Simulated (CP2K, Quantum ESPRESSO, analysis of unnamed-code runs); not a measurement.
## Ge_Si in SiO2 (P3_121): how far do the levels depend on the basis and the functional? (CP2K)

Question: at which Fermi levels does Ge_Si in SiO2 (P3_121) change its charge, and how much of the answer depends on the basis and the functional? The model is a cell of 72 host atoms with 1 Si taken out and 1 Ge put in.

Calculated with CP2K 2026.2; CP2K Gaussian and plane waves DFT, PBEsol, SR-DZVP basis, GTH potentials; charged supercells in a uniform background, point-charge correction with alignment at far sites; energies and band edges count from a defect-free reference that was run again at each level.

### Step 1. Starting point

The cell holds 72 atoms: 23 Si, 48 O and 1 Ge. Its edges and angles: a = 9.830 Å, b = 8.513 Å, c = 10.863 Å, α = 90.0°, β = 90.0°, γ = 90.0°. It derives from SiO2 (space group P3_121). Nearest the centre at fractional (0.481, 0.500, 0.665): Ge24 at 0.00 Å, O30 at 1.63 Å, O32 at 1.63 Å, O63 at 1.63 Å, O69 at 1.63 Å, Si57 at 3.04 Å, Si20 at 3.05 Å, Si55 at 3.05 Å.

Known beforehand: the electronic dielectric constant, (2.46, 2.46, 2.49), and the static one, (4.57, 4.57, 4.79), from a response run on this crystal (DFPT, PBEsol, Quantum ESPRESSO) at that run's own cell.

The cell's shortest repeat is 8.5 Å.

The lattice is that of the generated start and is not relaxed at this level, so the cell is under some stress. The defect cells started from host positions that belonged to a slightly different cell and were relaxed from there (far atoms can keep part of that offset, which is not corrected); the defect-free reference was therefore run again, with its atoms relaxed in this cell from the symmetric sites after random displacements of about 0.02 Å, and all energies, band edges, site potentials and the largest displacements by state count from it. The distances above are those of the first positions.

### Step 2. Band edges

Levels are counted from the valence top, which comes from the defect-free supercell, zone centre alone; the energy of the host comes from the defect-free supercell at the defects' own k-points, so that the host's part of the sampling error cancels.

The reference run again (same program, basis, grids and k-point as the defect cells; input and log not shown here) gives a total energy of -23541.482 eV, 0.899 eV below the mismatched cell, a highest filled level at 1.476 eV and a lowest empty one at 8.099 eV on its own zero.

The gap at this level is 6.62 eV. The plane-wave run of the sampling test gives 5.89 eV with the same functional, on its own k-points and positions; whether basis, potentials, k-points or positions make the difference was not traced.

Test of the sampling: at the zone centre alone the host's energy lies under 1 meV an atom above its value on a dense mesh of the primitive cell, both taken in plane waves, close enough for the relaxations.

### Step 3. Relaxing each charge state

Each state starts from the atoms near the defect displaced at random, so that no symmetry of the ideal site is imposed. An odd electron count needs spin polarisation, and the total moment is held fixed to keep the state apart from its neighbours in spin. Charge −1 is shown in full.

Input file defect.inp:

```
&GLOBAL
  PROJECT defect
  RUN_TYPE GEO_OPT
  PRINT_LEVEL LOW
&END GLOBAL
&FORCE_EVAL
  METHOD QS
  &DFT
    BASIS_SET_FILE_NAME BASIS_MOLOPT
    POTENTIAL_FILE_NAME GTH_POTENTIALS
    UKS T
    MULTIPLICITY 2
    CHARGE -1
    &MGRID
      CUTOFF 500
      REL_CUTOFF 45
      NGRIDS 5
    &END MGRID
    &QS
      METHOD GPW
      EPS_DEFAULT 1.0E-10
      EXTRAPOLATION USE_PREV_P
    &END QS
    &SCF
      SCF_GUESS ATOMIC
      EPS_SCF 1.0E-5
      MAX_SCF 150
      ADDED_MOS 16 16
      CHOLESKY OFF
      EPS_EIGVAL 1.0E-7
      &DIAGONALIZATION ON
        ALGORITHM STANDARD
      &END DIAGONALIZATION
      &MIXING ON
        METHOD BROYDEN_MIXING
        ALPHA 0.2
        BETA 1.5
        NBUFFER 8
      &END MIXING
      &SMEAR ON
        METHOD FERMI_DIRAC
        ELECTRONIC_TEMPERATURE [K] 116.045
        FIXED_MAGNETIC_MOMENT 1
      &END SMEAR
    &END SCF
    &XC
      &XC_FUNCTIONAL
        &GGA_X_PBE_SOL
        &END GGA_X_PBE_SOL
        &GGA_C_PBE_SOL
        &END GGA_C_PBE_SOL
      &END XC_FUNCTIONAL
    &END XC
    &PRINT
      &KPOINTS ON
      &END KPOINTS
      &MULLIKEN ON
        &EACH
          QS_SCF 0
          GEO_OPT 0
          CELL_OPT 0
          MD 0
        &END EACH
        ADD_LAST NUMERIC
      &END MULLIKEN
      &MO ON
        ENERGIES T
        OCCUPATION_NUMBERS T
        &EACH
          QS_SCF 0
          GEO_OPT 0
          CELL_OPT 0
          MD 0
        &END EACH
        ADD_LAST NUMERIC
      &END MO
      &E_DENSITY_CUBE ON
        STRIDE 2 2 2
        &EACH
          QS_SCF 0
          GEO_OPT 0
          CELL_OPT 0
          MD 0
        &END EACH
        ADD_LAST NUMERIC
      &END E_DENSITY_CUBE
      &V_HARTREE_CUBE ON
        STRIDE 2 2 2
        &EACH
          QS_SCF 0
          GEO_OPT 0
          CELL_OPT 0
          MD 0
        &END EACH
        ADD_LAST NUMERIC
      &END V_HARTREE_CUBE
    &END PRINT
  &END DFT
  &SUBSYS
    &CELL
      A 9.8299324000 0.0000000000 0.0000000000
      B 0.0000000000 8.5129712000 0.0000000000
      C 0.0000000000 0.0000000000 10.8626022000
      PERIODIC XYZ
    &END CELL
    &COORD
      Si  1.3490129861 2.3044293028 0.0259415667
      Si  3.7539189609 6.5210112443 0.0621830813
      Si  1.3455539861 6.2035273028 3.6282905667
      Si  3.7735729295 1.9577146195 3.5883980615
      Si  2.2813249861 0.0355733028 1.8295735667
      Si  4.7282849861 4.2581953028 1.8286345667
      O   0.4131399861 1.7474973028 4.2041015667
      O   2.8618488667 5.9806180731 4.2543962490
      O   0.8083639861 3.7261913028 0.6076215667
      O   3.2172789861 7.9431663028 0.6019725667
      O   1.3270969861 7.2944023028 2.4098355667
      O   3.7793329861 3.0691723028 2.4094835667
      O   1.3339099861 1.2324703028 1.2586085667
      O   3.7840059861 5.4582083028 1.2594855667
      O   0.8113239861 4.7775493028 3.0464335667
      O   3.2250419861 0.5612353028 3.0557425667
      O   0.4064669861 6.7440453028 4.8507695667
      O   2.8202513621 2.5586017665 4.8294606842
      Si  1.3559166519 2.3261464419 5.4702357749
      Si  3.7883149831 6.5655700056 5.4633308294
      Si  1.3651632804 6.2439568161 9.0491459990
      Si  3.8026292768 1.9982498482 8.9825870315
      Si  2.2786759861 0.0394003028 7.2301075667
      Ge  4.7143746585 4.2941891999 7.2587689710
      O   0.4134089861 1.7515703028 9.6057455667
      O   2.8360123914 5.9459341193 9.6466518450
      O   0.7373800523 3.7036403502 6.0356687032
      O   3.2156180754 7.8971291278 5.9921267245
      O   1.3265539861 7.2964283028 7.8104935667
      O   3.8291811118 3.0801717457 7.8054024588
      O   1.3323029861 1.2386633028 6.6611735667
      O   3.7987324277 5.4395523605 6.7020318070
      O   0.8526472129 4.7930121442 8.4220947696
      O   3.2140900168 0.5545057552 8.4066451761
      O   0.4089659861 6.7421393028 10.2522595667
      O   2.8629463618 2.4780216585 10.2361158566
      Si  6.2677777093 2.3418730952 0.0203103746
      Si  8.6614439861 6.5145433028 0.0311445667
      Si  6.2197549333 6.1609061613 3.6491017030
      Si  8.6663439861 1.9816093028 3.6256465667
      Si  7.1798829861 0.0351293028 1.8274695667
      Si  9.6103179861 4.2498833028 1.8287575667
      O   5.2840457579 1.7383701968 4.2532227822
      O   7.7269679861 5.9675403028 4.2089555667
      O   5.6921386518 3.7486720698 0.6385264180
      O   8.1212119861 7.9401023028 0.6057045667
      O   6.2265129861 7.2930893028 2.4065445667
      O   8.6419489861 3.0726023028 2.4073995667
      O   6.2370719861 1.2356653028 1.2591795667
      O   8.6386859861 5.4249963028 1.2510465667
      O   5.7038884727 4.7457973165 3.0660907859
      O   8.1248449861 0.5556323028 3.0536875667
      O   5.3153924701 6.7995233465 4.8457633915
      O   7.7399194932 2.5374517507 4.9039132169
      Si  6.2507955719 2.3507776745 5.4402853929
      Si  8.6584889861 6.5234203028 5.4293645667
      Si  6.2762508350 6.2214352656 9.0221108216
      Si  8.6654579861 1.9839343028 9.0269505667
      Si  7.1789829861 0.0356643028 7.2291405667
      Si  9.5954779861 4.2599863028 7.2316885667
      O   5.3116941922 1.7857645614 9.6350662978
      O   7.7841537388 5.9545798756 9.6134342704
      O   5.7097534114 3.6960722803 5.9936881665
      O   8.1191469861 7.9472923028 6.0042135667
      O   6.2461261567 7.2795491120 7.7643798969
      O   8.6514626569 3.0357951362 7.8325287678
      O   6.2196864107 1.1969024085 6.6347479027
      O   8.6375008052 5.4674421320 6.6159784433
      O   5.7023553070 4.8172326697 8.4723586387
      O   8.1251519861 0.5573923028 8.4542815667
      O   5.2548022960 6.7655987497 10.2360351504
      O   7.7412589861 2.5305013028 10.2569925667
    &END COORD
    &KIND Si
      BASIS_SET DZVP-MOLOPT-SR-GTH-q4
      POTENTIAL GTH-PBE-q4
    &END KIND
    &KIND O
      BASIS_SET DZVP-MOLOPT-SR-GTH-q6
      POTENTIAL GTH-PBE-q6
    &END KIND
    &KIND Ge
      BASIS_SET DZVP-MOLOPT-SR-GTH-q4
      POTENTIAL GTH-PBE-q4
    &END KIND
    &PRINT
      &ATOMIC_COORDINATES ON
      &END ATOMIC_COORDINATES
      &CELL ON
      &END CELL
    &END PRINT
  &END SUBSYS
  &PRINT
    &FORCES ON
    &END FORCES
  &END PRINT
&END FORCE_EVAL
&MOTION
  &GEO_OPT
    OPTIMIZER BFGS
    MAX_ITER 80
    MAX_FORCE [eV*angstrom^-1] 0.04
    RMS_FORCE [eV*angstrom^-1] 0.04
    MAX_DR 5.0E-2
    RMS_DR 3.0E-2
  &END GEO_OPT
  &PRINT
    &TRAJECTORY ON
    &END TRAJECTORY
    &CELL ON
    &END CELL
    &FORCES ON
    &END FORCES
    &RESTART OFF
    &END RESTART
    &RESTART_HISTORY OFF
    &END RESTART_HISTORY
  &END PRINT
&END MOTION
```

Started as:

```sh
$ OMP_NUM_THREADS=1 cp2k.psmp -i defect.inp -o defect.out
```

Numbers of over 12 decimals in the logs are rounded to 6 here.

The log of the run:

```text
CP2K| version string:                                       CP2K version 2026.2
 CP2K| Input file name                                                defect.inp

[...]
GLOBAL| Basis set file name                                        BASIS_MOLOPT
 GLOBAL| Potential file name                                      GTH_POTENTIALS
[...]
GLOBAL| Project name                                                     defect
 GLOBAL| Run type                                                        GEO_OPT
[...]
GLOBAL| Total number of message passing processes                             1
 GLOBAL| Number of threads for this process                                    1
[...]
CELL| Volume [angstrom^3]:                                           909.003532
 CELL| Vector a [angstrom]:       9.830     0.000     0.000   |a| =     9.829932
 CELL| Vector b [angstrom]:       0.000     8.513     0.000   |b| =     8.512971
 CELL| Vector c [angstrom]:       0.000     0.000    10.863   |c| =    10.862602
 CELL| Angle (b,c), alpha [degree]:                                    90.000000
 CELL| Angle (a,c), beta  [degree]:                                    90.000000
 CELL| Angle (a,b), gamma [degree]:                                    90.000000
 CELL| Numerically orthorhombic:                                             YES
 CELL| Periodicity                                                           XYZ

[...]
TOTAL NUMBERS AND MAXIMUM NUMBERS

  Total number of            - Atomic kinds:                                   3
                             - Atoms:                                         72
                             - Shell sets:                                    72
                             - Shells:                                       360
                             - Primitive Cartesian functions:                336
                             - Cartesian basis functions:                   1008
                             - Spherical basis functions:                    936

  Maximum angular momentum of- Orbital basis functions:                        2
                             - Local part of the GTH pseudopotential:          2
                             - Non-local part of the GTH pseudopotential:      4

 MODULE QUICKSTEP: ATOMIC COORDINATES IN ANGSTROM

   Atom Kind Element         X             Y             Z       Z(eff)     Mass
[... as in the input ...]

 SCF PARAMETERS         Density guess:                                    ATOMIC
                        --------------------------------------------------------
                        max_scf:                                             150
                        max_scf_history:                                       0
                        max_diis:                                              4
                        --------------------------------------------------------
                        eps_scf:                                        1.00E-05
                        eps_scf_history:                                0.00E+00
                        eps_diis:                                       1.00E-01
                        eps_eigval:                                     1.00E-07
                        --------------------------------------------------------
                        level_shift [a.u.]:                             0.000000
                        added MOs                                        16   16
                        --------------------------------------------------------
                        Mixing method:                            BROYDEN_MIXING
                                                charge density mixing in g-space
                        --------------------------------------------------------
                        Smear method:                                FERMI_DIRAC
                        Electronic temperature [K]:                        116.0
                        Electronic temperature [a.u.]:                  3.67E-04
                        Accuracy threshold:                             1.00E-10
                        Fixed magnetic moment set to:                        1.0
                        --------------------------------------------------------
                        No outer SCF

 BFGS| Use rational function optimization for step estimation:                NO
 BFGS| Use model Hessian for initial guess:                                  YES
 BFGS| Restart Hessian:                                                       NO
 BFGS| Trust radius:                                                       0.472

[...]
***                     STARTING GEOMETRY OPTIMIZATION                      ***
 ***                                   BFGS                                  ***
[...]
Extrapolation method: initial_guess

 Spin 1

 Number of electrons:                                                        193
 Number of occupied orbitals:                                                193
 Number of molecular orbitals:                                               209

 Spin 2

 Number of electrons:                                                        192
 Number of occupied orbitals:                                                192
[...]
***                    GEOMETRY OPTIMIZATION COMPLETED                      ***
[...]
write_final_structure: Optimization converged, writing XYZ file gladly:
  defect-FINAL-1_18.xyz

 write_final_structure: Optimization converged, writing CIF file gladly:
  defect-FINAL-1_18.cif

 write_final_structure: Done!

                    Reevaluating energy at the minimum

 Extrapolation method: previous_p

 Spin 1

 Number of electrons:                                                        193
 Number of occupied orbitals:                                                193
 Number of molecular orbitals:                                               209

 Spin 2

 Number of electrons:                                                        192
 Number of occupied orbitals:                                                192
 Number of molecular orbitals:                                               208

 Number of orbital functions:                                                936
 Number of independent orbital functions:                                    936

 SCF WAVEFUNCTION OPTIMIZATION

  Step     Update method    Convergence         Total energy    Change
  ------------------------------------------------------------------------------
     1 Broy./Diag. 0.20E+00     0.00002406      -864.7492805225 -8.65E+02
     2 Broy./Diag. 0.20E+00     0.00000417      -864.7491993145  8.12E-05

  *** SCF run converged in     2 steps ***

  Electronic density on regular grids:       -384.9999999983        0.0000000017
  Core density on regular grids:              383.9999999753       -0.0000000247
  Total charge density on r-space grids:       -1.0000000230
  Total charge density g-space grids:          -1.0000000230

  Overlap energy of the core charge distribution:               6.62539e-07
  Self energy of the core charge distribution:              -2237.550130
  Core Hamiltonian energy:                                    630.227785
  Hartree energy:                                             941.618695
  Exchange-correlation energy:                               -199.045550
  Electronic entropic energy:                                  -0.000000
  Fermi energy:                                                 0.262219

  Total energy:                                              -864.749199
  Total energy (extrapolated to T->0):                       -864.749199

 MO| ALPHA EIGENVALUES AND OCCUPATION NUMBERS
 MO|
 MO|  Index      Eigenvalue [a.u.]        Eigenvalue [eV]             Occupation
 [... lower levels ...]
 MO|    184               0.045970               1.250902               1.000000
 MO|    185               0.047630               1.296077               1.000000
 MO|    186               0.049978               1.359963               1.000000
 MO|    187               0.051616               1.404547               1.000000
 MO|    188               0.053027               1.442949               1.000000
 MO|    189               0.060363               1.642561               1.000000
 MO|    190               0.061809               1.681910               1.000000
 MO|    191               0.064698               1.760518               1.000000
 MO|    192               0.071896               1.956387               1.000000
 MO|    193               0.221653               6.031474               1.000000
[...]
MO| Sum:                                                             193.000000
 MO| E(Fermi):            0.291427 a.u.          7.930121 eV
 MO| Band gap:            0.081491 a.u.          2.217494 eV

 MO| BETA EIGENVALUES AND OCCUPATION NUMBERS
 MO|
 MO|  Index      Eigenvalue [a.u.]        Eigenvalue [eV]             Occupation
 [... lower levels ...]
[...]
MO|    204               0.377827              10.281195               0.000000
 MO|    205               0.379412              10.324333               0.000000
 MO|    206               0.382136              10.398461               0.000000
 MO|    207               0.383267              10.429224               0.000000
 MO|    208               0.383628              10.439060               0.000000
 MO| Sum:                                                             192.000000
 MO| E(Fermi):            0.233011 a.u.          6.340541 eV
 MO| Band gap:            0.169451 a.u.          4.610984 eV

  Integrated spin density:                                          1.0000000000
  Integrated absolute spin density:                                 1.0481545895

 The sum of alpha and beta density is written in Cube    file format to the file:

 defect-ELECTRON_DENSITY-1_18.cube

 The spin density is written in Cube    file format to the file:

 defect-SPIN_DENSITY-1_18.cube

 !-----------------------------------------------------------------------------!
                     Mulliken Population Analysis

 #  Atom  Element  Kind  Atomic population (alpha,beta) Net charge  Spin moment
       1     Si       1         1.569361     1.567898     0.862741     0.001463
       2     Si       1         1.566053     1.563665     0.870282     0.002388
       3     Si       1         1.569034     1.567472     0.863494     0.001561
       4     Si       1         1.567162     1.564821     0.868017     0.002341
       5     Si       1         1.572724     1.571024     0.856253     0.001700
       6     Si       1         1.573180     1.571266     0.855554     0.001914
       7     O        2         3.228441     3.228307    -0.456748     0.000134
       8     O        2         3.224151     3.222962    -0.447113     0.001188
       9     O        2         3.222964     3.222931    -0.445895     0.000033
      10     O        2         3.219436     3.219532    -0.438968    -0.000095
[...]
68     O        2         3.217211     3.217244    -0.434455    -0.000032
      69     O        2         3.301797     3.230444    -0.532242     0.071353
      70     O        2         3.219703     3.219768    -0.439471    -0.000065
      71     O        2         3.229327     3.228039    -0.457366     0.001288
      72     O        2         3.223565     3.223450    -0.447014     0.000115
 # Total charge and spin      193.000000   192.000000    -1.000000     1.000000

 !-----------------------------------------------------------------------------!

 ENERGY| Total FORCE_EVAL ( QS ) energy [hartree]           -864.749199
```

It took 77 min on 1 thread of Arm Neoverse V1, shared host; peak memory 2.8 GiB.

The trajectory file begins after the first move, so step 0 below is not the start; the moves count from the displaced start. The last entry is the final structure solved once more.

(Part 1 of 3 ends here.)

[Logs are printed without paths, hosts, clocks, repeated set-up lines and the standing remarks that a program may print on its own settings, such as how far it seeks lower states.]

[Hosts, paths, dates, database ids (printed as entryN), source tags and the programs' standing remarks are cut or masked in the printed files.]

[For some hosts the program warned that the k-mesh of the response run may be too coarse for force constants and the static dielectric constant; such warnings are not shown here.]

[Charge tables in the logs are Mulliken or Hirshfeld populations, whose sizes and signs can differ; where basis functions stand at a vacancy, SIESTA counts their charge against the missing atom's valence.]

[In relaxation paths of CP2K, step 0 can be the structure after the first move, since the trajectory file begins there, and the last row can be the final structure solved once more.]

[This study's Quantum ESPRESSO runs used version 7.5.]
